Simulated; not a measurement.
**CrSBr: which magnetic order is lowest**

Does CrSBr prefer parallel or opposed moments?

Main program and level: unnamed code; PBEsol with U = 3.5 eV on Cr d; plane-wave spin-polarised DFT, collinear, default PAW files, self-consistent single point.

Experimental background.

“A three-stage magnetic phase transition revealed in ultrahigh-quality van der Waals magnet CrSBr” (2022, arxiv:2203.09582) reports for CrSBr, orthorhombic layered van der Waals, by magnetization (vapor-solid grown single crystal, low temperature, field-polarised): moment (saturation moment per Cr, field along c) 2.75 μB [field-polarised saturation moment at low temperature, not the zero-field ordered local …].

## (1) Starting point

It takes space group Pmmn (No. 59, orthorhombic). The conventional cell has a = 3.540 Å, b = 4.755 Å, c = 8.394 Å, α = 90.00°, β = 90.00°, γ = 90.00°. Cr has 4 S at 2.39 to 2.42 Å and 2 Br at 2.51 Å nearest. Nearest to S lie 4 Cr at 2.39 to 2.42 Å. Br has 2 Cr at 2.51 Å nearest. Farther neighbours and most contacts between anions are not listed.

## (2) Start 1: ferro ++

The first start has every moment pointing the same way.

Contents of input.yaml:

```yaml
crystal:
  lattice:
    - [3.54045614, 0.0, 0.0]
    - [0.0, 4.75547185, 0.0]
    - [0.0, 0.0, 8.39404235]
  atoms:
    - { symbol: Cr, position: [0.5, 0.0, 0.8787434], spin: 3.0 }
    - { symbol: Cr, position: [0.0, 0.5, 0.1212566], spin: 3.0 }
    - { symbol: S, position: [0.5, 0.5, 0.92950143] }
    - { symbol: S, position: [0.0, 0.0, 0.07049857] }
    - { symbol: Br, position: [0.0, 0.0, 0.66595786] }
    - { symbol: Br, position: [0.5, 0.5, 0.33404214] }
magnetization:
  spin_polarized: true
kpoints:
  mp_grid: { grid: [8, 6, 4] }
hamiltonian:
  xc: pbesol
  hubbard:
    sites: [{ species: Cr, l: d, u_eff: 3.5 }]
    projectors: ortho-atomic
scf:
  occupations: { method: fermi_dirac, width: 0.1 }
checkpoint:
  write: ground.run
  compress: false
  write_wavefunctions: false
  write_every: 100000
```

The run is started by

```
dft run input.yaml --threads 8 --pin off --max-ram 15360MiB --backend cpu --events-out ev --progress --plain --runs-dir out
```

Numbers of over 12 decimals in the logs are rounded to 6 here.

Log:

```text
Engine: dft, aarch64-unknown-linux-gnu
Pseudopotentials: kind: paw
Pseudopotential: Cr, paw, valence charge 14, recommended cutoff 420 eV (normal), Cr.paw
Pseudopotential: S, paw, valence charge 6, recommended cutoff 420 eV (normal), S.paw
Pseudopotential: Br, paw, valence charge 7, recommended cutoff 420 eV (normal), Br.paw
Functional definition: PBEsol
  exchange = pbesol_x
  correlation = pbesol_c
Crystal: 6 atoms, lattice volume = 141.327 Å³
Basis set: ecut = 420 eV, 2721 PW (Γ)
Bands: 36, of which v1, the nominal top of the filled ones, is band 27 counted from 1 (26 counted from 0)
Symmetry: 8 space group operations
Space group: Pmmn (ITA 59), of the structure as read, at distance tolerance 5.2e-5 Å
Magnetic group: BNS 59.405 (UNI 503), of the structure as read, at distance tolerance 5.2e-5 Å
k-points: 60 of 192
Non-local potential: Cr, projectors of the file, l = 0: 3, l = 1: 2, l = 2: 3, l = 3: 1
Non-local potential: S, projectors of the file, l = 0: 2, l = 1: 2, l = 2: 2
Non-local potential: Br, projectors of the file, l = 0: 2, l = 1: 2, l = 2: 2
PAW form: soft (Blöchl's): semilocal exchange-correlation on the pseudo side does not see the compensation charge
PAW frozen core: Cr, regenerated for the run's functional, and the local potential with it (the file was generated under x = pbe(κ = 0.804, μ = 0.219515), c = pbe(β = 0.066725))
PAW frozen core: S, regenerated for the run's functional, and the local potential with it (the file was generated under x = pbe(κ = 0.804, μ = 0.219515), c = pbe(β = 0.066725))
PAW frozen core: Br, regenerated for the run's functional, and the local potential with it (the file was generated under x = pbe(κ = 0.804, μ = 0.219515), c = pbe(β = 0.066725))
PAW one-centre angular grid: Cr, 590 points (default); XC on 64 Gauss nodes
PAW one-centre angular grid: S, 110 points (default); XC on 64 Gauss nodes
PAW one-centre angular grid: Br, 110 points (default); XC on 64 Gauss nodes
Initial density: superposition of atomic densities (chi_scale 0.1, normalization cell, long waves kept (reshape's long-wave potential 0.92 eV rms))
Starting moments: Σ|m| = 6 μB on 2 of 6 sites
Initial wavefunctions: pseudopotential atomic-orbital guess
Functional: x = pbesol(κ = 0.804, μ = 0.123457), c = pbesol(β = 0.046)
SCF iter   1: F=—  HF=-13947.182527 eV  |F-HF|=—  |Δ(HF+E_count)|=         —  Δρ=6.91e-2 (↑6.91e-2 ↓3.69e-2)  dr2=7.78e1  dr2_m=7.54e-1  M=6.073 μB ∫|m|=8.590 μB  β_m=1.00  ethr=3.10e-3  ⟨swp⟩=9.2  Hψ=21698  notcnv=0
preconditioner: auto → Kerker (q_TF=auto, 2.324 Å⁻¹)  [metal: Δε(μ)=0.052 eV  Ē_g=8.178 eV  σ=0.100 eV  W_gap=0.13  n_scr=30 (ndim 8)  ℏωp=19.3 eV  f_vac=0.092  D(μ)=2.73/eV (n_scr^D=12)]
spin=Collinear: Kerker preconditioning applied to the charge; magnetization (m = ρ↑ − ρ↓) channel mixes plain (no charge-response kernel on spin).
SCF iter   2: F=—  HF=-13943.488151 eV  |F-HF|=—  |Δ(HF+E_count)|=    3.69e0  Δρ=3.08e-2 (↑3.08e-2 ↓2.29e-2)  dr2=1.86e1  dr2_m=1.51e-1  M=6.000 μB ∫|m|=8.250 μB  β_m=0.30  ethr=3.10e-3  ⟨swp⟩=3.2  Hψ=9807  notcnv=0  defer=59
SCF iter   3: F=—  HF=-13942.211662 eV  |F-HF|=—  |Δ(HF+E_count)|=    1.28e0  Δρ=1.53e-2 (↑1.50e-2 ↓1.53e-2)  dr2=9.33e0  dr2_m=7.08e-2  M=6.000 μB ∫|m|=8.282 μB  β_m=1.00  ethr=3.10e-3  ⟨swp⟩=3.3  Hψ=8944  notcnv=0  defer=120
SCF iter   4: F=—  HF=-13941.410714 eV  |F-HF|=—  |Δ(HF+E_count)|=   8.01e-1  Δρ=1.32e-2 (↑1.32e-2 ↓8.15e-3)  dr2=1.99e0  dr2_m=3.66e-2  M=6.004 μB ∫|m|=8.223 μB  β_m=1.00  ethr=3.10e-3  ⟨swp⟩=3.0  Hψ=7669  notcnv=0  defer=120
SCF iter   5: F=—  HF=-13941.279651 eV  |F-HF|=—  |Δ(HF+E_count)|=   1.31e-1  Δρ=2.26e-2 (↑2.26e-2 ↓7.34e-3)  dr2=1.24e0  dr2_m=1.01e-1  M=6.000 μB ∫|m|=7.776 μB  β_m=0.30  ethr=3.10e-3  ⟨swp⟩=3.9  Hψ=9082  notcnv=0  defer=120
SCF iter   6: F=—  HF=-13941.186234 eV  |F-HF|=—  |Δ(HF+E_count)|=   9.34e-2  Δρ=6.87e-3 (↑6.87e-3 ↓4.83e-3)  dr2=2.14e-1  dr2_m=1.03e-2  M=6.002 μB ∫|m|=7.907 μB  β_m=1.00  ethr=2.29e-3  ⟨swp⟩=2.6  Hψ=7084  notcnv=0  defer=120
SCF iter   7: F=—  HF=-13941.280859 eV  |F-HF|=—  |Δ(HF+E_count)|=   9.46e-2  Δρ=6.34e-3 (↑6.34e-3 ↓2.74e-3)  dr2=2.13e-1  dr2_m=5.88e-3  M=6.003 μB ∫|m|=7.974 μB  β_m=1.00  ethr=3.96e-4  ⟨swp⟩=2.9  Hψ=7977  notcnv=0  defer=120
SCF iter   8: F=—  HF=-13941.288274 eV  |F-HF|=—  |Δ(HF+E_count)|=   7.41e-3  Δρ=2.08e-3 (↑2.00e-3 ↓2.08e-3)  dr2=3.49e-2  dr2_m=2.12e-3  M=6.002 μB ∫|m|=7.866 μB  β_m=0.30  ethr=3.95e-4  ⟨swp⟩=2.0  Hψ=5630  notcnv=0  defer=120
SCF iter   9: F=—  HF=-13941.316649 eV  |F-HF|=—  |Δ(HF+E_count)|=   2.84e-2  Δρ=1.81e-3 (↑1.81e-3 ↓1.41e-3)  dr2=7.01e-3  dr2_m=2.65e-3  M=6.002 μB ∫|m|=7.821 μB  β_m=0.30  ethr=6.46e-5  ⟨swp⟩=2.0  Hψ=6594  notcnv=0  defer=120
SCF iter  10: F=—  HF=-13941.331071 eV  |F-HF|=—  |Δ(HF+E_count)|=   1.44e-2  Δρ=2.78e-3 (↑2.78e-3 ↓8.51e-4)  dr2=9.75e-3  dr2_m=3.87e-3  M=6.001 μB ∫|m|=7.771 μB  β_m=0.30  ethr=1.30e-5  ⟨swp⟩=1.9  Hψ=5596  notcnv=0  defer=120
[...]
SCF iter  13: F=—  HF=-13941.348393 eV  |F-HF|=—  |Δ(HF+E_count)|=   3.25e-3  Δρ=1.23e-3 (↑1.23e-3 ↓8.92e-4)  dr2=2.46e-4  dr2_m=1.45e-3  M=6.001 μB ∫|m|=7.704 μB  β_m=0.30  ethr=1.24e-6  ⟨swp⟩=2.0  Hψ=6635  notcnv=0  defer=120
SCF iter  14: F=—  HF=-13941.350615 eV  |F-HF|=—  |Δ(HF+E_count)|=   2.22e-3  Δρ=9.34e-4 (↑9.34e-4 ↓8.77e-4)  dr2=1.75e-5  dr2_m=1.06e-3  M=6.001 μB ∫|m|=7.688 μB  β_m=0.30  ethr=4.55e-7  ⟨swp⟩=2.0  Hψ=6585  notcnv=0  defer=120
SCF iter  15: F=—  HF=-13941.352126 eV  |F-HF|=—  |Δ(HF+E_count)|=   1.51e-3  Δρ=8.70e-4 (↑6.17e-4 ↓8.70e-4)  dr2=1.25e-4  dr2_m=7.13e-4  M=6.001 μB ∫|m|=7.675 μB  β_m=0.30  ethr=3.23e-8  ⟨swp⟩=3.1  Hψ=8902  notcnv=0  defer=120
Mixer restart at iter 15: flushing history
spin-set hold released at iteration 15 (site moments' squared step at or under half its running peak, from the soft ceiling on): the magnetisation degrees of freedom join the quasi-Newton model from the next iteration; the mixer history was flushed
SCF iter  16: F=—  HF=-13941.353124 eV  |F-HF|=—  |Δ(HF+E_count)|=   9.98e-4  Δρ=8.64e-4 (↑8.64e-4 ↓6.59e-4)  dr2=6.97e-5  dr2_m=7.50e-4  M=6.001 μB ∫|m|=7.656 μB  β_m=0.65  ethr=3.23e-8  ⟨swp⟩=2.1  Hψ=7444  notcnv=0  defer=120
SCF iter  17: F=—  HF=-13941.354594 eV  |F-HF|=—  |Δ(HF+E_count)|=   1.47e-3  Δρ=7.43e-4 (↑7.43e-4 ↓4.49e-4)  dr2=1.64e-4  dr2_m=4.58e-4  M=6.001 μB ∫|m|=7.629 μB  β_m=0.60  ethr=3.23e-8  ⟨swp⟩=2.9  Hψ=8034  notcnv=0  defer=120
SCF iter  18: F=—  HF=-13941.355656 eV  |F-HF|=—  |Δ(HF+E_count)|=   1.06e-3  Δρ=2.33e-4 (↑2.33e-4 ↓1.87e-4)  dr2=1.06e-5  dr2_m=5.55e-5  M=6.001 μB ∫|m|=7.588 μB  β_m=0.83  ethr=3.23e-8  ⟨swp⟩=3.1  Hψ=9196  notcnv=0  defer=120
SCF iter  19: F=—  HF=-13941.355769 eV  |F-HF|=—  |Δ(HF+E_count)|=   1.13e-4  Δρ=6.13e-5 (↑6.13e-5 ↓4.40e-5)  dr2=1.62e-5  dr2_m=2.91e-7  M=6.001 μB ∫|m|=7.570 μB  β_m=0.91  ethr=1.96e-8  ⟨swp⟩=2.7  Hψ=8149  notcnv=0  defer=120
SCF iter  20: F=—  HF=-13941.355768 eV  |F-HF|=—  |Δ(HF+E_count)|=   1.34e-6  Δρ=7.02e-6 (↑7.02e-6 ↓3.59e-6)  dr2=1.54e-7  dr2_m=1.70e-8  M=6.001 μB ∫|m|=7.568 μB  β_m=0.96  ethr=1.96e-8  ⟨swp⟩=2.0  Hψ=6492  notcnv=0  defer=120
SCF iter  21: F=-13941.355768 eV  HF=-13941.355768 eV  |F-HF|=7.63e-9  |Δ(HF+E_count)|=   9.73e-8  Δρ=4.45e-6 (↑4.45e-6 ↓1.89e-6)  dr2=9.44e-8  dr2_m=3.92e-9  M=6.001 μB ∫|m|=7.568 μB  ethr=1.85e-10  ⟨swp⟩=2.8  Hψ=8974  notcnv=0
SCF 1 converged in 21 iterations: F = -13941.355768 eV  dr2 = 9.44e-8
  greatest PAW one-centre occupation: 1.000 electrons in one spin orbital (limit 2), on the Cr atom at site 1 (counted from 0), in its partial waves of l = 0
SCF converged after 21 iterations
Magnetization: 6.0010 μB (30.0005 up, 23.9995 down)
Absolute magnetization: 7.5647 μB (∫|ρ↑−ρ↓|, with the PAW one-centre terms)
Spin contamination: 0.3465 ħ² per cell (⟨S²⟩ above its minimum at these occupations)
Per-site moments (μB) at R_I (Å): [(2.949877, 0.986946), (2.949877, 0.986946), (-0.229820, 0.986946), (-0.229820, 0.986946), (-0.071329, 1.037335), (-0.071329, 1.037335)]
Free energy (F): -13941.355768 eV
Harris-Foulkes:  -13941.355768 eV  (|F-HF|=7.63e-9)
Internal energy: -13941.348438 eV  (E = F + TS)
E sigma→0 (E₀):  -13941.352103 eV
Entropy (-TS):   -0.007330 eV (-1.222 meV/atom)
Fermi energy:    5.269535 eV
--- Per-component energies (eV) ---
  E_band       = -701.843785
  E_kinetic    = 1161.508681
  E_local      = -6826.878943  (includes V_loc(G=0)·N_el)
  E_nonlocal   = 365.025901
  E_hartree    = 2927.875399
  E_xc         = -989.468654
  E_vxc        = -733.408094  (∫ρ·V_xc dr)
  E_hubbard    = 3.819633  (on-site DFT+U / exact-exchange correction)
  E_vhub       = -8.784317  (the Hubbard potential's part of the band-sum identity)
  E_paw        = -7912.609075  (= ΣΔE_a)
  E_vpaw       = -515.085254  (= ΣTr[D̂ρ^β])
  E_aug_tail   = 0.000734  (compensation charges beyond the density's cutoff)
  E_ewald      = -2671.250551
  E_core_change = 0.628438  (= ΣΔE_core)
  E_smearing   = -0.007330  (= −TS)
  E_closure    = 0.000000  (closes the sum)
  Σ components = -13941.355768   (vs F -13941.355768, Δ=0.00e0)
Occupation matrices written to <dir>
```

Elapsed: 8.2 s, on 8 threads of Arm Neoverse V2, shared host; peak memory 0.94 GiB.

In the SCF lines HF is the Harris–Foulkes energy and dr2 the Hartree energy of the density residual, in eV; the loop may stop once dr2 is under the threshold and the program's other checks hold. Hψ counts applications of the Hamiltonian.

Site moment by atom:

| atom | site moment (μB) |
| --- | --- |
| Cr1 | 2.95 |
| Cr2 | 2.95 |
| S3 | -0.23 |
| S4 | -0.23 |
| Br5 | -0.07 |
| Br6 | -0.07 |

The run ends ferromagnetic, with moments up to 2.95 μB.

## (3) Run 2 (antiferro q=(1/2,1/2,0) +−+−)

Wavevectors q are in fractions of the reciprocal vectors of the first cell as typed.

Opposed moments come next.

To compare like with like, the orbital state of the lowest run so far is carried over.

The cell is doubled to 12 atoms to hold this order.

Contents of input.yaml:

```yaml
crystal:
  lattice:
    - [7.08091228, 0.0, 0.0]
    - [3.54045614, 4.75547185, 0.0]
    - [0.0, 0.0, 8.39404235]
  atoms:
    - { symbol: Cr, position: [0.25, 0.0, 0.8787434], spin: 3.0 }
    - { symbol: Cr, position: [0.75, 0.0, 0.8787434], spin: -3.0 }
    - { symbol: Cr, position: [0.75, 0.5, 0.1212566], spin: 3.0 }
    - { symbol: Cr, position: [0.25, 0.5, 0.1212566], spin: -3.0 }
    - { symbol: S, position: [0.0, 0.5, 0.92950143] }
    - { symbol: S, position: [0.5, 0.5, 0.92950143] }
    - { symbol: S, position: [0.0, 0.0, 0.07049857] }
    - { symbol: S, position: [0.5, 0.0, 0.07049857] }
    - { symbol: Br, position: [0.0, 0.0, 0.66595786] }
    - { symbol: Br, position: [0.5, 0.0, 0.66595786] }
    - { symbol: Br, position: [0.0, 0.5, 0.33404214] }
    - { symbol: Br, position: [0.5, 0.5, 0.33404214] }
magnetization:
  spin_polarized: true
kpoints:
  mp_grid: { grid: [5, 6, 3] }
hamiltonian:
  xc: pbesol
  hubbard:
    occupation_matrices:
      a0_more:
        matrix:
          - [0.865, 0.0, 0.0, -0.2066, 0.0]
          - [0.0, 0.5446, 0.0, 0.0, 0.0]
          - [0.0, 0.0, 0.9799, 0.0, 0.0]
          - [-0.2066, 0.0, 0.0, 0.6346, 0.0]
          - [0.0, 0.0, 0.0, 0.0, 0.9869]
      a0_less:
        matrix:
          - [0.1037, 0.0, 0.0, 0.0759, 0.0]
          - [0.0, 0.2523, 0.0, 0.0, 0.0]
          - [0.0, 0.0, 0.0621, 0.0, 0.0]
          - [0.0759, 0.0, 0.0, 0.2006, 0.0]
          - [0.0, 0.0, 0.0, 0.0, 0.0627]
      a1_more:
        matrix:
          - [0.865, 0.0, 0.0, -0.2066, 0.0]
          - [0.0, 0.5446, 0.0, 0.0, 0.0]
          - [0.0, 0.0, 0.9799, 0.0, 0.0]
          - [-0.2066, 0.0, 0.0, 0.6346, 0.0]
          - [0.0, 0.0, 0.0, 0.0, 0.9869]
      a1_less:
        matrix:
          - [0.1037, 0.0, 0.0, 0.0759, 0.0]
          - [0.0, 0.2523, 0.0, 0.0, 0.0]
          - [0.0, 0.0, 0.0621, 0.0, 0.0]
          - [0.0759, 0.0, 0.0, 0.2006, 0.0]
          - [0.0, 0.0, 0.0, 0.0, 0.0627]
    sites:
      - { site: 0, l: d, u_eff: 3.5, starting_ns: [{ spin: up, occupation_matrix: a0_more }, { spin: down, occupation_matrix: a0_less }] }
      - { site: 1, l: d, u_eff: 3.5, starting_ns: [{ spin: up, occupation_matrix: a0_less }, { spin: down, occupation_matrix: a0_more }] }
      - { site: 2, l: d, u_eff: 3.5, starting_ns: [{ spin: up, occupation_matrix: a1_more }, { spin: down, occupation_matrix: a1_less }] }
      - { site: 3, l: d, u_eff: 3.5, starting_ns: [{ spin: up, occupation_matrix: a1_less }, { spin: down, occupation_matrix: a1_more }] }
    projectors: ortho-atomic
scf:
  occupations: { method: fermi_dirac, width: 0.1 }
  lower_state_search: "off"
checkpoint:
  write: ground.run
  compress: false
  write_wavefunctions: false
  write_every: 100000
```

Log:

```text
[...]
Crystal: 12 atoms, lattice volume = 282.653 Å³
Basis set: ecut = 420 eV, 5493 PW (Γ)
Bands: 72, of which v1, the nominal top of the filled ones, is band 54 counted from 1 (53 counted from 0)
Symmetry: 4 space group operations
[...]
k-points: 32 of 90
[...]
Starting moments: Σ|m| = 12 μB on 4 of 12 sites
Starting magnetic order: antiferromagnet; a translation exchanges its spin sublattices: spin-degenerate at every k-point
[...]
SCF iter   1: F=—  HF=-27893.418022 eV  |F-HF|=—  |Δ(HF+E_count)|=         —  Δρ=5.04e-2 (↑5.04e-2 ↓5.04e-2)  dr2=1.39e2  dr2_m=1.03e0  M=0.000 μB ∫|m|=15.033 μB  β_m=1.00  ethr=3.10e-3  ⟨swp⟩=10.5  Hψ=12062  notcnv=0  defer=11
[...]
SCF iter   2: F=—  HF=-27887.851625 eV  |F-HF|=—  |Δ(HF+E_count)|=    5.57e0  Δρ=3.53e-2 (↑3.53e-2 ↓3.53e-2)  dr2=2.76e1  dr2_m=8.58e-1  M=0.000 μB ∫|m|=14.035 μB  β_m=0.30  ethr=3.10e-3  ⟨swp⟩=3.4  Hψ=5237  notcnv=0  defer=51
[...]
spin=Collinear: Resta preconditioning applied to the charge; magnetization (m = ρ↑ − ρ↓) channel mixes plain (no charge-response kernel on spin).
SCF iter   3: F=—  HF=-27884.364854 eV  |F-HF|=—  |Δ(HF+E_count)|=    3.49e0  Δρ=1.39e-2 (↑1.39e-2 ↓1.39e-2)  dr2=1.23e1  dr2_m=1.14e-1  M=0.000 μB ∫|m|=14.564 μB  β_m=0.30  ethr=3.10e-3  ⟨swp⟩=3.0  Hψ=5092  notcnv=0  defer=127
[...]
SCF iter  10: F=—  HF=-27882.415103 eV  |F-HF|=—  |Δ(HF+E_count)|=   4.20e-3  Δρ=4.10e-4 (↑4.10e-4 ↓4.10e-4)  dr2=5.16e-4  dr2_m=3.76e-4  M=0.000 μB ∫|m|=14.515 μB  β_m=0.30  ethr=1.39e-6  ⟨swp⟩=2.0  Hψ=2990  notcnv=0  defer=241
[...]
spin-set hold released at iteration 10 (site moments contracting): the magnetisation degrees of freedom join the quasi-Newton model from the next iteration; the mixer history was flushed
SCF iter  11: F=—  HF=-27882.417209 eV  |F-HF|=—  |Δ(HF+E_count)|=   2.11e-3  Δρ=4.06e-4 (↑4.06e-4 ↓4.06e-4)  dr2=3.08e-4  dr2_m=3.83e-4  M=0.000 μB ∫|m|=14.500 μB  β_m=0.65  ethr=4.77e-7  ⟨swp⟩=2.1  Hψ=2676  notcnv=0  defer=241
[...]
SCF iter  17: F=-27882.420444 eV  HF=-27882.420444 eV  |F-HF|=1.67e-9  |Δ(HF+E_count)|=   4.19e-9  Δρ=6.51e-7 (↑6.51e-7 ↓6.51e-7)  dr2=3.90e-9  dr2_m=4.15e-10  M=0.000 μB ∫|m|=14.415 μB  ethr=9.26e-11  ⟨swp⟩=2.8  Hψ=4606  notcnv=0
SCF 1 converged in 17 iterations: F = -27882.420444 eV  dr2 = 3.90e-9
[...]
SCF converged after 17 iterations
Magnetization: 0.0000 μB (54.0000 up, 54.0000 down)
Absolute magnetization: 14.4022 μB (∫|ρ↑−ρ↓|, with the PAW one-centre terms)
[...]
Per-site moments (μB) at R_I (Å): [(2.902629, 0.986946), (-2.902629, 0.986946), (2.902629, 0.986946), (-2.902629, 0.986946), (8.940535990409587e-17, 0.986946), (-2.0922097608985443e-17, 0.986946), (-1.9987125436449405e-17, 0.986946), (-2.6313118211124243e-17, 0.986946), (-2.7428255284158005e-17, 1.037335), (4.053935419761544e-17, 1.037335), (9.393930393198275e-17, 1.037335), (-1.689256500991095e-17, 1.037335)]
Free energy (F): -27882.420444 eV
[...]
Internal energy: -27882.419353 eV  (E = F + TS)
E sigma→0 (E₀):  -27882.419898 eV
Entropy (-TS):   -0.001091 eV (-0.091 meV/atom)
Fermi energy:    5.496995 eV
[...]
--- Specified on-site occupations, and those of the state reported ---
  electrons in the specified blocks: 18.7696 specified, 18.7316 found
  site 0 (l=d) ↑: largest change of an orbital's occupation 0.0270; electrons 4.0110 specified, 3.9820 found; spectral distance 0.0298
[...]
site 1 (l=d) ↓: largest change of an orbital's occupation 0.0270; electrons 4.0110 specified, 3.9820 found; spectral distance 0.0298
[...]
Occupation matrices written to <dir>
```

Wall time 9.7 s (8 threads); peak memory 1.9 GiB; 73 s of CPU time.

Site moment by atom:

| atom | site moment (μB) |
| --- | --- |
| Cr1 | 2.90 |
| Cr2 | -2.90 |
| Cr3 | 2.90 |
| Cr4 | -2.90 |
| S5 | 0.00 |
| S6 | 0.00 |
| S7 | 0.00 |
| S8 | 0.00 |
| Br9 | 0.00 |
| Br10 | 0.00 |
| Br11 | 0.00 |
| Br12 | 0.00 |

The run ends antiferromagnetic, with moments up to 2.90 μB, 24.3 meV an atom above the first run in free energy.

(Part 1 of 2 ends here.)

[Logs and program files are shortened in this print: banners, set-up blocks, solver, clock and traceback lines can be left out without a mark of their own.]

[Logs are printed without paths, hosts, clocks, repeated set-up lines and the standing remarks that a program may print on its own settings, such as how far it seeks lower states.]

[Hosts, paths, dates, database ids (printed as entryN), source tags and the programs' standing remarks are cut or masked in the printed files.]

[Where a cell is said to come from a database of computed structures, the database is the Materials Project.]
